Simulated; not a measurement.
# EuZn2P2: which magnetic order is lowest

Wanted: the moments of EuZn2P2 and the energy of each order that was tried.

Method: PBEsol with U = 4.8 eV on Eu f; plane-wave spin-polarised DFT, collinear, default PAW files, self-consistent single point.

**Measured values to reproduce.**

For EuZn2P2, trigonal anti-La2O3 (CaAl2Si2) type (Sn-flux-grown single crystal), “Dipolar Magnetic Interactions and A-type Antiferromagnetic Order in the Zintl Phase Insulator EuZn2P2” (2022, arxiv:2203.12739) gives, by magnetisation versus field: moment (saturation moment per Eu, both field directions) 7 μB [saturation moment in the field-polarised state, not the zero-field ordered moment].

Report form: the programs' logs are mostly left out.

### 1. The starting structure

The structure is trigonal, space group P-3m1 (No. 164). Conventional cell: a = 4.064 Å, b = 4.064 Å, c = 6.911 Å, α = 90.00°, β = 90.00°, γ = 120.00°. Nearest to Eu lie 6 P at 3.00 Å. Nearest to Zn lie 4 P at 2.44 to 2.51 Å. Nearest to P lie 4 Zn at 2.44 to 2.51 Å and 3 Eu at 3.00 Å. Farther neighbours are not listed.

### 2. Run 1 (ferro +)

The first start has every moment pointing the same way.

input.yaml

```yaml
crystal:
  lattice:
    - [4.0641881185, 0.0, 0.0]
    - [-2.0320940593, 3.5196901564, 0.0]
    - [0.0, 0.0, 6.91072704]
  atoms:
    - { symbol: Eu, position: [0.0, 0.0, 0.0], spin: 7.0 }
    - { symbol: Zn, position: [0.66666667, 0.33333333, 0.36594143] }
    - { symbol: Zn, position: [0.33333333, 0.66666667, 0.63405857] }
    - { symbol: P, position: [0.66666667, 0.33333333, 0.72976618] }
    - { symbol: P, position: [0.33333333, 0.66666667, 0.27023382] }
magnetization:
  spin_polarized: true
kpoints:
  mp_grid: { grid: [10, 10, 6] }
hamiltonian:
  xc: pbesol
  hubbard:
    sites: [{ species: Eu, l: f, u_eff: 4.8 }]
    projectors: ortho-atomic
scf:
  occupations: { method: fermi_dirac, width: 0.05 }
checkpoint:
  write: ground.run
  compress: false
  write_wavefunctions: false
  write_every: 100000
```

Command:

```
dft run input.yaml --threads 4 --pin off --max-ram 8192MiB --backend cpu --events-out ev --progress --plain --runs-dir out
```

The job ended after 26 s (4 threads of Arm Neoverse V1, shared host; peak memory 0.78 GiB; 96 s of CPU time).

Site moment by atom:

```
atom  site moment (μB)
 Eu1              6.85
 Zn2              0.00
 Zn3              0.00
  P4             -0.03
  P5             -0.03
```

The run ends ferromagnetic, with moments up to 6.85 μB.

### 3. Start 2: antiferro q=(0,1/2,0) +−

Wavevectors q are in fractions of the reciprocal vectors of the first cell as typed.

Now an order with opposed moments, at the same cutoff and smearing.

The cell is doubled to 10 atoms to hold this order.

input.yaml, the sections that differ from step 2:

```yaml
crystal:
  lattice:
    - [4.0641881185, 0.0, 0.0]
    - [-4.0641881186, 7.0393803128, 0.0]
    - [0.0, 0.0, 6.91072704]
  atoms:
    - { symbol: Eu, position: [0.0, 0.0, 0.0], spin: 7.0 }
    - { symbol: Eu, position: [0.0, 0.5, 0.0], spin: -7.0 }
    - { symbol: Zn, position: [0.66666667, 0.166666665, 0.36594143] }
    - { symbol: Zn, position: [0.66666667, 0.666666665, 0.36594143] }
    - { symbol: Zn, position: [0.33333333, 0.333333335, 0.63405857] }
    - { symbol: Zn, position: [0.33333333, 0.833333335, 0.63405857] }
    - { symbol: P, position: [0.66666667, 0.166666665, 0.72976618] }
    - { symbol: P, position: [0.66666667, 0.666666665, 0.72976618] }
    - { symbol: P, position: [0.33333333, 0.333333335, 0.27023382] }
    - { symbol: P, position: [0.33333333, 0.833333335, 0.27023382] }
kpoints:
  mp_grid: { grid: [10, 5, 6] }
# magnetization, hamiltonian, scf, checkpoint: as in step 2
```

Run time: 3.1 min. Hardware: 4 threads; peak memory 2.3 GiB.

Site moment by atom:

```csv
atom,site moment (μB)
Eu1,6.84
Eu2,-6.84
Zn3,0.00
Zn4,0.00
Zn5,0.00
Zn6,0.00
P7,-0.01
P8,0.01
P9,0.01
P10,-0.01
```

The run ends antiferromagnetic, with moments up to 6.84 μB, 1.56 meV an atom above the first run in free energy.

### 4. Energies of the orders

Lowest of the starts tried; no proof of the ground state. Ranking, by row:

```
             typed order        final state  order kept  energy over the lowest (meV an atom)  energy (meV a magnetic atom)  largest moment (μB)  net moment (μB a cell)  atoms
                 ferro +      ferromagnetic         yes                                     0                             0                6.849                       7      5
antiferro q=(0,1/2,0) +-  antiferromagnetic         yes                                 1.557                         7.783                6.845                       0     10
```

### 5. Summary of results

| Property | Result |
| --- | --- |
| lowest state found | ferromagnetic (typed ferro +) |
| largest site moment in that state | 6.85 μB |
| net moment a cell in that state | 7 μB |
| next state | antiferromagnetic, 7.78 meV a magnetic atom higher |

What this shows: Of the runs that finished, the ferromagnetic state from the start «ferro +» lies lowest, with moments up to 6.85 μB, 7.8 meV a magnetic atom below the next, an antiferromagnetic state. The moments on Eu change by no more than 1 % between the orders, so they keep their size.

To bear in mind: Only the starts of this study were tried, which is no proof of the ground state: further patterns and wavevectors are not in the ranking. Computed site moments are spin alone, and a bulk measurement is set against the net moment of the parallel state; measured ones hold the orbital part as well. The cell is a computed entry of a database, at its computed volume; whether it is the phase that this substance takes at low temperature was not checked, so the results belong to this structure alone. The 4f shell is half filled, so it carries no orbital moment to first order.

Comparison with the measured values:

| quantity | measured | PBEsol with U = 4.8 eV on Eu f |
| --- | --- | --- |
| moment (net of the parallel state, a Eu) (μB) | 7 | 7.00 (+0.0 %) |

Measured values from arxiv:2203.12739 (2022).

How well it matches: The moment matches within 0.05 %. No cell relaxation is part of this session.

[Logs and program files are shortened in this print: banners, set-up blocks, solver, clock and traceback lines can be left out without a mark of their own.]

[Logs are printed without paths, hosts, clocks, repeated set-up lines and the standing remarks that a program may print on its own settings, such as how far it seeks lower states.]

[Hosts, paths, dates, database ids (printed as entryN), source tags and the programs' standing remarks are cut or masked in the printed files.]

[Where a cell is said to come from a database of computed structures, the database is the Materials Project.]
